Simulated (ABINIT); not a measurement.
## KI (Pm-3m): G0W0 in ABINIT against the bands in the screening

Wanted: the cheapest bands in the screening that holds the gap of KI (Pm-3m).

Calculated with ABINIT 10.8.3; LDA and many-body steps on it, plane waves.

### Step 1. Starting point

It takes space group Pm-3m (No. 221, cubic). The conventional cell has a = 4.291 Å, b = 4.291 Å, c = 4.291 Å, α = 90.00°, β = 90.00°, γ = 90.00°. Nearest to K lie 8 I at 3.72 Å. Nearest to I lie 8 K at 3.72 Å. Farther neighbours and most contacts between anions are not listed.

The cell and positions are those that the Materials Project relaxed with its own functionals (PBE, PBE+U or r2SCAN), kept fixed. This is not the form that KI usually takes at ambient conditions. Spin-orbit coupling is left out unless a step names it.

### Step 2. Screening, 2×2×2 mesh, 16 bands, screening to 106.1 eV

This step: ABINIT 10.8.3; RPA screening on LDA, plane waves, norm-conserving pseudopotentials.

The RPA dielectric matrix is built and inverted for each q.

File run.abi:

```
acell 3*1.0 Angstrom
rprim 
  4.291196660000 0.000000000000 0.000000000000
  0.000000000000 4.291196660000 0.000000000000
  0.000000000000 0.000000000000 4.291196660000
ntypat 2
znucl 19 53
natom 2
typat 1 2
xred 
  0.000000000000 0.000000000000 0.000000000000
  0.500000000000 0.500000000000 0.500000000000
pp_dirpath "pseudos"
pseudos "K.upf, I.upf"
ecut 32
ngkpt 2 2 2
nshiftk 1
shiftk 0 0 0
kptopt 1
chksymbreak 0
istwfk *1
occopt 1
irdwfk 1
optdriver 3
nband 16
ecuteps 3.9
inclvkb 2
awtr 1
symchi 1
indata_prefix "in"
outdata_prefix "out"
tmpdata_prefix "tmp"
```

Run with:

```sh
$ OMP_NUM_THREADS=1 mpirun -n 4 abinit run.abi > log
```

Log:

```text
.Version 10.8.3 of ABINIT. v10.8.2 released Aug 2026.

 Symmetries : space group Pm -3 m (#221); Bravais cP (primitive cubic)
[... echo of the input left out ...]
== DATASET  1 ==================================================================
-   mpi_nproc: 4, omp_nthreads: 1 (-1 if OMP is not activated)

--- !DatasetInfo
iteration_state: {dtset: 1, }
dimensions: {natom: 2, nkpt: 4, mband: 16, nsppol: 1, nspinor: 1, nspden: 1, mpw: 4636, }
cutoff_energies: {ecut:  32.0, pawecutdg:  -1.0, }
electrons: {nelect:   1.60000000E+01, charge:   0.00000000E+00, occopt:   1.00000000E+00, tsmear:   1.00000000E-02, }

 SCREENING: Calculation of the susceptibility and dielectric matrices

 Based on a program developped by R.W. Godby, V. Olevano, G. Onida, and L. Reining.
 Incorporated in ABINIT by V. Olevano, G.-M. Rignanese, and M. Torrent.
.Using double precision arithmetic ; gwpc =  8

[... cell and pseudopotentials left out ...]
--------------------------------------------------------------------------------

 ==== K-mesh for the wavefunctions ====
 Number of points in the irreducible wedge :     4
[... list of points left out ...]
 Together with 48 symmetry operations and time-reversal symmetry
 yields     8 points in the full Brillouin Zone.

 ==== Q-mesh for the screening function ====
 Number of points in the irreducible wedge :     4
[... list of points left out ...]
 Together with 48 symmetry operations and time-reversal symmetry
 yields     8 points in the full Brillouin Zone.

 setmesh: FFT mesh size selected  =    27x   27x   27
          total number of points  =        19683

 vcoul_init : cutoff-mode = AUXILIARY_FUNCTION
 q-points for optical limit:   1
     1)      0.000010    0.000020    0.000030

- screening: taking advantage of time-reversal symmetry
- Maximum band index for partially occupied states nbvw = 8
- Remaining bands to be divided among processors   nbcw = 8
- Number of bands treated by each node ~2

 Number of electrons calculated from density =   16.0000; Expected =   16.0000
 average of density, n =  0.030005
 r_s =    1.9964
 omega_plasma =   16.7090 [eV]

 calculating chi0 at frequencies [eV] :
  1    0.000000E+00    0.000000E+00
  2    0.000000E+00    1.670897E+01

--------------------------------------------------------------------------------
  q-point number  1        q = ( 0.000000, 0.000000, 0.000000) [r.l.u.]
--------------------------------------------------------------------------------
[... chi0 elements left out ...]
 For q-point:  0.000010 0.000020 0.000030
  dielectric constant =   4.7277
  dielectric constant without local fields =   5.5065

  Average fulfillment of the sum rule on Im[epsilon] for q-point    1 :     18.51  [%]
[... wings left out ...]
  q-point number  2        q = ( 0.500000, 0.000000, 0.000000) [r.l.u.]
--------------------------------------------------------------------------------
[... chi0 elements left out ...]
  Average fulfillment of the sum rule on Im[epsilon] for q-point    2 :     34.24  [%]

 [... 2 further q-points ...]
```

The job ended after 2.7 s (4 MPI ranks of Arm Neoverse V1, shared host; peak memory 0.11 GiB; 10 s of CPU time).

Numbers from this step:

```
ε∞ with local fields, on this mesh, along the program's q direction : 4.728
the same without local fields                                       : 5.506
plasma frequency                                                    : 16.71 eV
plane waves in the screening matrix                                 : 179
```

Local fields lower ε∞ by 14 %. On a Γ-centred mesh this coarse the value itself is usually too large, while a short band sum pulls it down.

### Step 3. 16 bands

The self-energy is evaluated for the states that the input lists, and the levels follow from it, in one-shot runs by the linearised quasiparticle equation.

This step: G0W0 on LDA, plane waves, norm-conserving pseudopotentials.

Edit run.abi of step 2 so:

```diff
@@ -23,8 +23,17 @@
 irdwfk 1
-optdriver 3
-nband 16
+optdriver 4
+nband 40
+gwcalctyp 0
+ecutsigx 32
+symsigma 1
+nkptgw 2
+kptgw 
+  0.5000000000 0.5000000000 0.0000000000
+  0.0000000000 0.0000000000 0.0000000000
+bdgw 
+  6 10
+  6 11
 ecuteps 3.9
-inclvkb 2
-awtr 1
-symchi 1
+irdscr 1
+ppmodel 1
 indata_prefix "in"
```

Log:

```text
.Version 10.8.3 of ABINIT. v10.8.2 released Aug 2026.

 Symmetries : space group Pm -3 m (#221); Bravais cP (primitive cubic)
[... echo of the input left out ...]
== DATASET  1 ==================================================================
-   mpi_nproc: 4, omp_nthreads: 1 (-1 if OMP is not activated)

--- !DatasetInfo
iteration_state: {dtset: 1, }
dimensions: {natom: 2, nkpt: 4, mband: 40, nsppol: 1, nspinor: 1, nspden: 1, mpw: 4636, }
cutoff_energies: {ecut:  32.0, pawecutdg:  -1.0, }
electrons: {nelect:   1.60000000E+01, charge:   0.00000000E+00, occopt:   1.00000000E+00, tsmear:   1.00000000E-02, }

 SIGMA: Calculation of the GW corrections

 Based on a program developped by R.W. Godby, V. Olevano, G. Onida, and L. Reining.
 Incorporated in ABINIT by V. Olevano, G.-M. Rignanese, and M. Torrent.
.Using double precision arithmetic ; gwpc =  8

[... cell and pseudopotentials left out ...]
--------------------------------------------------------------------------------

 ==== K-mesh for the wavefunctions ====
 Number of points in the irreducible wedge :     4
[... list of points left out ...]
 Together with 48 symmetry operations and time-reversal symmetry
 yields     8 points in the full Brillouin Zone.

 ==== Q-mesh for screening function ====
 Number of points in the irreducible wedge :     4
[... list of points left out ...]
 Together with 48 symmetry operations and time-reversal symmetry
 yields     8 points in the full Brillouin Zone.

 vcoul_init : cutoff-mode = AUXILIARY_FUNCTION
 q-points for optical limit:   1
     1)      0.000010    0.000020    0.000030
 setmesh: FFT mesh size selected  =    45x   45x   45
          total number of points  =        91125

 Number of electrons calculated from density =   16.0000; Expected =   16.0000
 average of density, n =  0.030005
 r_s =    1.9964
 omega_plasma =   16.7090 [eV]

 === KS Band Gaps ===
  >>>> For spin  1
   Minimum direct gap =   3.3522 [eV], located at k-point      :   0.0000  0.0000  0.0000
   Fundamental gap    =   2.9838 [eV], Top of valence bands at :   0.5000  0.5000  0.0000
                                       Bottom of conduction at :   0.0000  0.0000  0.0000
 SIGMA fundamental parameters:
 PLASMON POLE MODEL  1
 number of plane-waves for SigmaX                 4625
 number of plane-waves for SigmaC and W            179
 number of plane-waves for wavefunctions          4625
 number of bands                                    40
 number of independent spin polarizations            1
 number of spinorial components                      1
 number of k-points in IBZ                           4
 number of q-points in IBZ                           4
 number of symmetry operations                      48
 number of k-points in BZ                            8
 number of q-points in BZ                            8
 number of frequencies for dSigma/dE                 9
 frequency step for dSigma/dE [eV]                0.25
 number of omega for Sigma on real axis              0
 max omega for Sigma on real axis  [eV]           0.00
 zcut for avoiding poles [eV]                     0.10

 EPSILON^-1 parameters (SCR file):
 dimension of the eps^-1 matrix on file            179
 dimension of the eps^-1 matrix used               179
 number of plane-waves for wavefunctions          4625
 number of bands                                    16
 number of q-points in IBZ                           4
 number of frequencies                               2
 number of real frequencies                          1
 number of imag frequencies                          1

 matrix elements of self-energy operator (all in [eV])

 Perturbative Calculation

--- !SelfEnergy_ee
iteration_state: {dtset: 1, }
kpoint     : [   0.500,    0.500,    0.000, ]
spin       : 1
KS_gap     :    3.663
QP_gap     :    5.789
Delta_QP_KS:    2.126
data: !SigmaeeData |
     Band     E0 <VxcDFT>   SigX SigC(E0)      Z dSigC/dE  Sig(E)    E-E0       E
        6  -0.429 -10.326 -13.514   2.192   0.803  -0.246 -11.125  -0.799  -1.228
        7  -0.429 -10.326 -13.514   2.192   0.803  -0.246 -11.125  -0.799  -1.228
        8   1.313 -11.349 -14.380   2.254   0.810  -0.234 -11.978  -0.630   0.683
        9   4.976  -7.412  -3.047  -2.575   0.836  -0.196  -5.915   1.496   6.472
       10   6.804  -8.569  -3.617  -2.592   0.838  -0.193  -6.590   1.979   8.782

--- !SelfEnergy_ee
iteration_state: {dtset: 1, }
kpoint     : [   0.000,    0.000,    0.000, ]
spin       : 1
KS_gap     :    3.352
QP_gap     :    5.573
Delta_QP_KS:    2.221
data: !SigmaeeData |
     Band     E0 <VxcDFT>   SigX SigC(E0)      Z dSigC/dE  Sig(E)    E-E0       E
        6   0.944 -11.106 -14.169   2.228   0.808  -0.238 -11.781  -0.675   0.270
        7   0.944 -11.106 -14.169   2.228   0.808  -0.238 -11.781  -0.675   0.270
        8   0.944 -11.106 -14.169   2.228   0.808  -0.238 -11.781  -0.675   0.270
        9   4.297  -7.545  -3.043  -2.654   0.837  -0.195  -5.999   1.546   5.843
       10   5.876  -7.801  -3.166  -2.600   0.835  -0.198  -6.103   1.699   7.574
       11   5.876  -7.801  -3.166  -2.600   0.835  -0.198  -6.103   1.699   7.574

== END DATASET(S) ==============================================================
================================================================================

 -outvars: echo values of variables after computation  --------
           etotal      0.0000000000E+00
            nband          40
             nkpt           4
          spgroup         221
 [... the other variables as echoed above ...]

 Calculation completed.
```

It took 3.7 s on 4 MPI ranks; peak memory 0.55 GiB; 15 s of CPU time.

Numbers from this step:

| Item | Value |
| --- | --- |
| G0W0 gap on the points computed | 5.16 eV |
| starting gap on the mesh | 2.984 eV |
| k of the valence top | 0.5, 0.5, 0 |
| k of the conduction bottom | 0, 0, 0 |
| Z at the valence top | 0.81 |
| Z at the conduction bottom | 0.837 |
| least direct G0W0 gap on the computed points | 5.573 eV |

The gap on the mesh goes from 2.98 eV to 5.16 eV, a correction of +2.18 eV.

### Step 4. Screening, 2×2×2 mesh, 40 bands, screening to 106.1 eV

This step: RPA screening on LDA, plane waves, norm-conserving pseudopotentials.

Edit run.abi of step 3 so:

```diff
@@ -23,17 +23,8 @@
 irdwfk 1
-optdriver 4
+optdriver 3
 nband 40
-gwcalctyp 0
-ecutsigx 32
-symsigma 1
-nkptgw 2
-kptgw 
-  0.5000000000 0.5000000000 0.0000000000
-  0.0000000000 0.0000000000 0.0000000000
-bdgw 
-  6 10
-  6 11
 ecuteps 3.9
-irdscr 1
-ppmodel 1
+inclvkb 2
+awtr 1
+symchi 1
 indata_prefix "in"
```

Log:

```text
.Version 10.8.3 of ABINIT. v10.8.2 released Aug 2026.

 Symmetries : space group Pm -3 m (#221); Bravais cP (primitive cubic)
[... echo of the input left out ...]
== DATASET  1 ==================================================================
-   mpi_nproc: 4, omp_nthreads: 1 (-1 if OMP is not activated)

--- !DatasetInfo
iteration_state: {dtset: 1, }
dimensions: {natom: 2, nkpt: 4, mband: 40, nsppol: 1, nspinor: 1, nspden: 1, mpw: 4636, }
cutoff_energies: {ecut:  32.0, pawecutdg:  -1.0, }
electrons: {nelect:   1.60000000E+01, charge:   0.00000000E+00, occopt:   1.00000000E+00, tsmear:   1.00000000E-02, }

 SCREENING: Calculation of the susceptibility and dielectric matrices

 Based on a program developped by R.W. Godby, V. Olevano, G. Onida, and L. Reining.
 Incorporated in ABINIT by V. Olevano, G.-M. Rignanese, and M. Torrent.
.Using double precision arithmetic ; gwpc =  8

[... cell and pseudopotentials left out ...]
--------------------------------------------------------------------------------

 ==== K-mesh for the wavefunctions ====
 Number of points in the irreducible wedge :     4
[... list of points left out ...]
 Together with 48 symmetry operations and time-reversal symmetry
 yields     8 points in the full Brillouin Zone.

 ==== Q-mesh for the screening function ====
 Number of points in the irreducible wedge :     4
[... list of points left out ...]
 Together with 48 symmetry operations and time-reversal symmetry
 yields     8 points in the full Brillouin Zone.

 setmesh: FFT mesh size selected  =    27x   27x   27
          total number of points  =        19683

 vcoul_init : cutoff-mode = AUXILIARY_FUNCTION
 q-points for optical limit:   1
     1)      0.000010    0.000020    0.000030

- screening: taking advantage of time-reversal symmetry
- Maximum band index for partially occupied states nbvw = 8
- Remaining bands to be divided among processors   nbcw = 32
- Number of bands treated by each node ~8

 Number of electrons calculated from density =   16.0000; Expected =   16.0000
 average of density, n =  0.030005
 r_s =    1.9964
 omega_plasma =   16.7090 [eV]

 calculating chi0 at frequencies [eV] :
  1    0.000000E+00    0.000000E+00
  2    0.000000E+00    1.670897E+01

--------------------------------------------------------------------------------
  q-point number  1        q = ( 0.000000, 0.000000, 0.000000) [r.l.u.]
--------------------------------------------------------------------------------
[... chi0 elements left out ...]
 For q-point:  0.000010 0.000020 0.000030
  dielectric constant =   4.7922
  dielectric constant without local fields =   5.7419

  Average fulfillment of the sum rule on Im[epsilon] for q-point    1 :     55.87  [%]
[... wings left out ...]
  q-point number  2        q = ( 0.500000, 0.000000, 0.000000) [r.l.u.]
--------------------------------------------------------------------------------
[... chi0 elements left out ...]
  Average fulfillment of the sum rule on Im[epsilon] for q-point    2 :     69.49  [%]

 [... 2 further q-points ...]
```

Elapsed: 3.3 s, on 4 MPI ranks; peak memory 0.44 GiB; 13 s of CPU time.

This step gave:

```
ε∞ with local fields, on this mesh, along the program's q direction : 4.792
the same without local fields                                       : 5.742
plasma frequency                                                    : 16.71 eV
plane waves in the screening matrix                                 : 179
```

(Part 1 of 2 ends here.)

[Paths, hosts, dates, memory and timing lines, banners, echoed tables and standing remarks are left out of the program output.]

[Logs are printed without paths, hosts, clocks, repeated set-up lines and the standing remarks that a program may print on its own settings, such as how far it seeks lower states.]

[Runs of the session that timed out or met a known fault of the program may be left out.]

[Hosts, paths, dates, database ids (printed as entryN), source tags and the programs' standing remarks are cut or masked in the printed files.]

[G0W0 gaps are taken among the corrected bands and points alone; a level outside them can change the order at an edge.]

[Where the unnamed code stands beside ABINIT at settings called matched, ABINIT's density can come from a denser mesh and the files from another edition; pairs whose starting gaps differed by over 0.03 eV were left out, so agreement reads better than it is.]
